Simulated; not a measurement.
Records of electronic-structure calculations.

**La3InN (Pm-3m): from the cell to its phonons**

It takes space group Pm-3m (No. 221, cubic). The conventional cell has a = 5.065 Å, b = 5.065 Å, c = 5.065 Å, α = 90.00°, β = 90.00°, γ = 90.00°. La has 2 N at 2.53 Å nearest. Nearest to In lie 12 La at 3.58 Å. Nearest to N lie 6 La at 2.53 Å. Farther neighbours and most contacts between anions are not listed.

* method: DFT PBEsol, scalar-relativistic, plane waves, PAW; PAW set soft_1
* program: unnamed code
* settings of one run: cutoff 420 eV, 8×8×8 k-mesh, 2×2×2 q-mesh, Methfessel-Paxton occupations, smearing width 0.2 eV, PAW set soft 1
* cost: 4 runs, 5.7 min in all on 4 threads of INTEL XEON PLATINUM 8581C at 2.10GHz (Emerald Rapids), shared host (the runs of this entry)
* notes: The program’s warnings: eigensolver not converged. With no gap, or one that is small against the smearing, the frequencies hang on the k mesh and the smearing, most of all near Kohn anomalies. The phonon runs are without spin polarisation, although the cell has an odd electron count. Spin-orbit coupling is left out, which can matter for the heavy elements here. The PAW files were made for PBE and serve the other functionals too. A phonon run warned that its eigensolver left some bands unconverged in a pass. These are harmonic frequencies at zero temperature: anharmonic shifts, linewidths and thermal expansion are left out.
* space group after relaxation (within 0.01 Å): Pm-3m
* volume per atom: 26.0 Å³
* electronic character: no gap on this mesh
* highest optical mode at the zone centre (no LO-TO term): 315 cm⁻¹
* lowest optical zone-centre mode: 79.1 cm⁻¹
* lowest mode on the q mesh (acoustic modes at Γ apart): 38.5 cm⁻¹
* highest frequency on the path or at a solved wavevector: 369 cm⁻¹
* zero-point energy per atom: 25.3 meV
* heat capacity at 300 K: 23.7 J/(mol atoms K)
* vibrational entropy at 300 K: 41.2 J/(mol atoms K)
* Debye temperature (second moment): 308 K
* imaginary modes on the 2×2×2 q mesh: none

The structure is a minimum as far as tested: no mode is imaginary at the 4 irreducible wavevectors of the 2×2×2 mesh, and the softest away from the acoustic zeros lies at 38 cm⁻¹. The optical modes at Γ span 79 to 315 cm⁻¹.

[Hosts, paths, dates, database ids (printed as entryN), source tags and the programs' standing remarks are cut or masked in the printed files.]
